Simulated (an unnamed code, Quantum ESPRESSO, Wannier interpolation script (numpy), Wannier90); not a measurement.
# VRu: anisotropy of the anomalous Hall effect, part 2 of 2

The moments of VRu are set along different axes. Does the Hall vector follow them, and does its size change?

unnamed code; PBE, plane waves, spinors with spin–orbit coupling; Wannier interpolation.

So far. Step 5 (The state with spin–orbit coupling, the unnamed code): The largest moment ends at 0.49 μB, far under the largest typed one. Step 6 (Wannier functions): The run wrote the overlaps, projections and energies for the next step.

## Step 7: Interpolation on dense meshes

Level of this step: Wannier interpolation of PBE plane-wave DFT on spinors with spin-orbit coupling, norm-conserving fully relativistic potentials; rigid bands, intrinsic parts; majority spin along the axis (Wannier interpolation script (numpy)).

The script again builds its own model from the overlaps and sums it.

berry.in reads:

```
seed = w
model = projections
fermi_energy = 21.15091
temperature = 200
threads = 2
electrons = 13
moments = 0.285 0.285 0.285  -0.027 -0.027 -0.027
meshes = 15 15 15  35 35 35  55 55 55
reduce_mesh = true
outer_window = 12.94 65.21
frozen_window = 12.94 24.15
subspace_iterations = 15
spread_steps = 150
start = atomic
broadening = 0.05
plane = -0.0 -0.5 -0.5  0 1 0  0 0 1
plane_points = 61
node_window = 0.2
node_mesh = 14
tight_binding_limit = true
bands_file = bands.tsv
path = 0 0 0  0 0.5 0  0.5 0.5 0  0 0 0  0.5 0.5 0.5  0 0.5 0
check_window = 1.5
```

Command:

```console
$ python berry.py berry.in
```

Log:

```text
Wannier interpolation of Berry-phase quantities

 bands 86, functions 36, k-points 125 (5 5 5), neighbours 6
 states in the outer window: 64 to 69; frozen: 20 to 22
 subspace: Omega_I = 27.1985 A^2 after 15 iterations; least singular value of the projections 3.55e-02; spread descent 49 steps; share on the trial orbitals 0.9873
 total spread 43.7855 A^2
   n      centre (A)                     spread (A^2)
   1    1.4950    1.4950    1.4950     1.5059
   2    1.4950    1.4950    1.4950     1.5065
   3    1.4950    1.4950    1.4950     1.8604
   4    1.4950    1.4950    1.4950     1.8691
   5    1.4950    1.4950    1.4950     1.8604
   6    1.4950    1.4950    1.4950     1.8691
[...]
sums are averaged over 12 operations of the point group (6 with time reversal)
 Fermi level of the model for 13 electrons at 200 K: 21.1724 eV (+21 meV from the typed one)

 bands on the path within 1.5 eV of the Fermi level: miss against the run's own, r.m.s. 15.8 meV, largest 87 meV (1115 levels)
 model ready after 18 s

 anomalous Hall conductivity at the Fermi level (S/cm)
   mesh            T = 0: yz          zx          xy    |  T: yz          zx          xy       seconds   points summed
   15   15   15       -151.1      -151.1      -151.1  |      -101.4      -101.4      -101.4       5.8      3375
   35   35   35        -70.1       -70.1       -70.1  |      -143.1      -143.1      -143.1       9.4      5500
   55   55   55       -145.2      -145.2      -145.2  |      -144.9      -144.9      -144.9      30.5     18250
 mesh 15 15 15: spin Hall z:xy x:yz y:zx    -286.3    -286.3    -286.3; orbital    4582.3    4582.3    4582.3; Nernst  -3.912  -3.912  -3.912
 mesh 35 35 35: spin Hall z:xy x:yz y:zx    -169.2    -169.2    -169.2; orbital    4836.8    4836.8    4836.8; Nernst  -1.258  -1.258  -1.258
 mesh 55 55 55: spin Hall z:xy x:yz y:zx    -236.8    -236.8    -236.8; orbital    4729.4    4729.4    4729.4; Nernst  -0.310  -0.310  -0.310
 without the off-diagonal position elements, mesh 35 35 35, at T:      -142.2      -142.2      -142.2
 largest part removed by the averaging on the shifted mesh 15 15 15 (noise of model and mesh): ahc 48, shc 450, ohc 384

 at the Fermi level, T = 200 K: states below 12.999, density of states 2.667 /eV a cell
 anomalous Nernst conductivity yz zx xy (A/(m K)):    -0.310    -0.310    -0.310
 plasma energies xx yy zz (eV):    6.231    6.231    6.231
 spin moment of the model (muB):    0.333    0.333    0.333
 orbital moment about the atoms (muB):  -0.0058  -0.0058  -0.0058
 spin Hall conductivity ((hbar/e) S/cm); rows current, columns field
   x         0.0      117.3     -117.3
           -97.4       40.6     -236.8
            97.4      236.8      -40.6
   y       -40.6       97.4      236.8
          -117.3        0.0      117.3
          -236.8      -97.4       40.6
   z        40.6     -236.8      -97.4
           236.8      -40.6       97.4
           117.3     -117.3        0.0
 orbital (atom-centred) Hall conductivity ((hbar/e) S/cm); rows current, columns field
   x         0.0       34.6      -34.6
            -9.3        6.3     4729.4
             9.3    -4729.4       -6.3
   y        -6.3        9.3    -4729.4
           -34.6        0.0       34.6
          4729.4       -9.3        6.3
   z         6.3     4729.4       -9.3
         -4729.4       -6.3        9.3
            34.6      -34.6        0.0
[...]
curvature map on 61 x 61 points: largest |Omega| x y z (A^2)       15.0      423.5      423.4

 touching points of neighbouring bands within 0.2 eV: 40 found (26 s; the search isn't exhaustive)
    k (fractional)              lower band  E-EF (eV)  Chern number
  -0.4730  -0.4730   0.0249        9      -0.049 line or unresolved
  -0.4708   0.0234  -0.4749        9      -0.053 line or unresolved
   0.0234  -0.4708  -0.4749        9      -0.053 line or unresolved
   0.1066  -0.5000  -0.2216       13      -0.199 line or unresolved
  -0.5000   0.1066  -0.2216       13      -0.199 line or unresolved
  -0.2216  -0.5000   0.1067       13      -0.199 line or unresolved
  -0.5000  -0.2216   0.1067       13      -0.199 line or unresolved
  -0.2216   0.1066  -0.5000       13      -0.199       -1
   0.1066  -0.2216  -0.5000       13      -0.199       -1
   0.2549   0.2549   0.0314       14       0.159 line or unresolved
   0.2550   0.0314   0.2549       14       0.159 line or unresolved
   0.0314   0.2550   0.2549       14       0.159 line or unresolved
   0.0512  -0.3013   0.2498       14       0.140 line or unresolved
  -0.3013   0.0512   0.2498       14       0.140 line or unresolved
   0.1731   0.1731   0.0003       13       0.150 line or unresolved
   0.0003   0.1731   0.1731       13       0.150 line or unresolved
   0.1731   0.0003   0.1731       13       0.150 line or unresolved
   0.0864   0.0864  -0.4148       16       0.183 line or unresolved
   0.0864  -0.4148   0.0863       16       0.183 line or unresolved
  -0.4148   0.0864   0.0863       16       0.183 line or unresolved
  -0.2964   0.0456   0.2461       14       0.131 line or unresolved
   0.0456  -0.2964   0.2461       14       0.131 line or unresolved
   0.2460   0.0455  -0.2963       14       0.130 line or unresolved
   0.0455   0.2460  -0.2963       14       0.130 line or unresolved
   0.2460  -0.2964   0.0456       14       0.130 line or unresolved
  -0.2964   0.2460   0.0456       14       0.130 line or unresolved
  -0.0314  -0.2550  -0.2549       14       0.159 line or unresolved
  -0.2550  -0.0314  -0.2549       14       0.159 line or unresolved
  -0.2549  -0.2549  -0.0314       14       0.159 line or unresolved
   0.3798   0.1441  -0.0110       16       0.162 line or unresolved
   0.1441   0.3798  -0.0110       16       0.162 line or unresolved
   0.3798  -0.0109   0.1441       16       0.162 line or unresolved
  -0.0109   0.3798   0.1441       16       0.162 line or unresolved
  -0.0110   0.1441   0.3798       16       0.162 line or unresolved
   0.1441  -0.0110   0.3798       16       0.162 line or unresolved
  -0.1000   0.2668   0.2281       13       0.168 line or unresolved
   0.2668  -0.1000   0.2281       13       0.168 line or unresolved
   0.2281  -0.1000   0.2668       13       0.168 line or unresolved
  -0.1000   0.2281   0.2668       13       0.168 line or unresolved
   0.2668   0.2281  -0.1000       13       0.168 line or unresolved

 done after 103 s
```

Elapsed: 1.7 min, on 2 threads of Arm Neoverse V2, shared host; peak memory 0.57 GiB.

Counting electrons on the dense mesh moves the Fermi energy by +21 meV from the typed one; the mesh and smearing of the self-consistent run and the miss of the model all enter. All sums of the script use the moved value.

The model follows the run's bands within 1.5 eV of the Fermi energy to 16 meV r.m.s. and 87 meV at worst, inside the 50 and 400 meV that were set as limits.

On the meshes from coarse to fine the Hall conductivity along the spin axis at 200 K reads -176, -248 and -251 S/cm. The last step changes it by about 1 %.

T = 200 K, mesh [55, 55, 55]. Table of anomalous Hall conductivity, yz = zx = xy by shift of the Fermi energy, zero at the neutral filling:

| shift of the Fermi energy (eV) | anomalous Hall conductivity, yz = zx = xy (S/cm) |
| --- | --- |
| -1.50 | 18.4 |
| -1.40 | 2.4 |
| -1.35 | -39.2 |
| -1.25 | 8.5 |
| -1.20 | 18.1 |
| -1.10 | 5.7 |
| -1.00 | -3.9 |
| -0.95 | 2.4 |
| -0.85 | -3 |
| -0.75 | -4.3 |
| -0.70 | -1.5 |
| -0.60 | 56.1 |
| -0.55 | 76.9 |
| -0.45 | 52.5 |
| -0.35 | 68.4 |
| -0.30 | 30.4 |
| -0.20 | -124 |
| -0.10 | -352 |
| -0.05 | -327 |
| 0.00 | -145 |
| 0.05 | -149 |
| 0.10 | -138 |
| 0.20 | -57.3 |
| 0.30 | 55 |
| 0.35 | 106 |
| 0.45 | -131 |
| 0.55 | -276 |
| 0.60 | -446 |
| 0.70 | 494 |
| 0.75 | 326 |
| 0.85 | 188 |
| 0.95 | 297 |
| 1.00 | 293 |
| 1.10 | 109 |
| 1.20 | 670 |
| 1.25 | 198 |
| 1.35 | -535 |
| 1.40 | -944 |
| 1.50 | -428 |

## Step 8: Trends

| run | Hall conductivity along the spin axis (S/cm) | miss along the path near the Fermi energy, r.m.s. (eV) | Hall vector (S/cm) |
| --- | --- | --- | --- |
| spin along (0.00, 0.00, 1.00) | -273 | 0.0155 | (0, 0, -273) |
| spin along (0.58, 0.58, 0.58) | -251 | 0.0158 | (-145, -145, -145) |

## Step 9: Results

* Hall conductivity along the spin axis, spin along (0.00, 0.00, 1.00): -273 S/cm
* Hall conductivity along the spin axis, spin along (0.58, 0.58, 0.58): -251 S/cm

In words: The part along the spin axis is -273 and -251 S/cm for the axes in turn, a spread of 8.1 % of the largest, against a last mesh step of up to 10 S/cm. In doubt for spin along (0.00, 0.00, 1.00): the spin Hall value (its sign changes between the meshes; on the coarsest mesh the averaging over the point group removed a part that isn't small against it). The free energies of the axes agree within 0.05 meV a cell, too close to name an easy axis. Only the intrinsic part is computed; wherever there are carriers, scattering adds side-jump and skew parts of either sign. The moments ended far under the typed ones, so the state and its Hall response may hang strongly on the settings.

[Logs and program files are shortened in this print: banners, set-up blocks, solver, clock and traceback lines can be left out without a mark of their own.]

[Logs are printed without paths, hosts, clocks, repeated set-up lines and the standing remarks that a program may print on its own settings, such as how far it seeks lower states.]

[Hosts, paths, dates, database ids (printed as entryN), source tags and the programs' standing remarks are cut or masked in the printed files.]

[Where a cell is said to come from a database of computed structures, the database is the Materials Project.]

[Lattice constants of own cells that a recipe calls measured were typed without a cited source.]

[This study's Quantum ESPRESSO runs used version 7.5.]
